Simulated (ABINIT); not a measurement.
An input for ABINIT 10.8.3.22 (patched build) (MgS (Niningerite)):

```
acell 3*1.0 Angstrom
rprim 
  0.000000000000 2.601650000000 2.601650000000
  2.601650000000 0.000000000000 2.601650000000
  2.601650000000 2.601650000000 0.000000000000
ntypat 2
znucl 12 16
natom 2
typat 1 2
xred 
  0.000000000000 0.000000000000 0.000000000000
  0.500000000000 0.500000000000 0.500000000000
pp_dirpath "pseudos"
pseudos "Mg.upf, S.upf"
ecut 38
ngkpt 4 4 4
nshiftk 1
shiftk 0 0 0
kptopt 1
chksymbreak 0
istwfk *1
occopt 1
irdwfk 1
optdriver 3
nband 56
ecuteps 5.6
inclvkb 2
awtr 1
symchi 1
gwcalctyp 1
nfreqre 0
nfreqim 16
indata_prefix "in"
outdata_prefix "out"
tmpdata_prefix "tmp"
```

```sh
abinit run.abi > log
```

Question: Estimate wall time and host memory on 1 MPI rank of Arm Neoverse V1, shared host.

It took 63 s; on shared hardware allow 31 s to 2.1 min. Peak host memory was 0.23 GiB.

[Paths, hosts, dates, memory and timing lines, banners, echoed tables and standing remarks are left out of the program output.]

[Logs are printed without paths, hosts, clocks, repeated set-up lines and the standing remarks that a program may print on its own settings, such as how far it seeks lower states.]

[Runs of the session that timed out or met a known fault of the program may be left out.]

[Hosts, paths, dates, database ids (printed as entryN), source tags and the programs' standing remarks are cut or masked in the printed files.]

[G0W0 gaps are taken among the corrected bands and points alone; a level outside them can change the order at an edge.]

[Where the unnamed code stands beside ABINIT at settings called matched, ABINIT's density can come from a denser mesh and the files from another edition; pairs whose starting gaps differed by over 0.03 eV were left out, so agreement reads better than it is.]
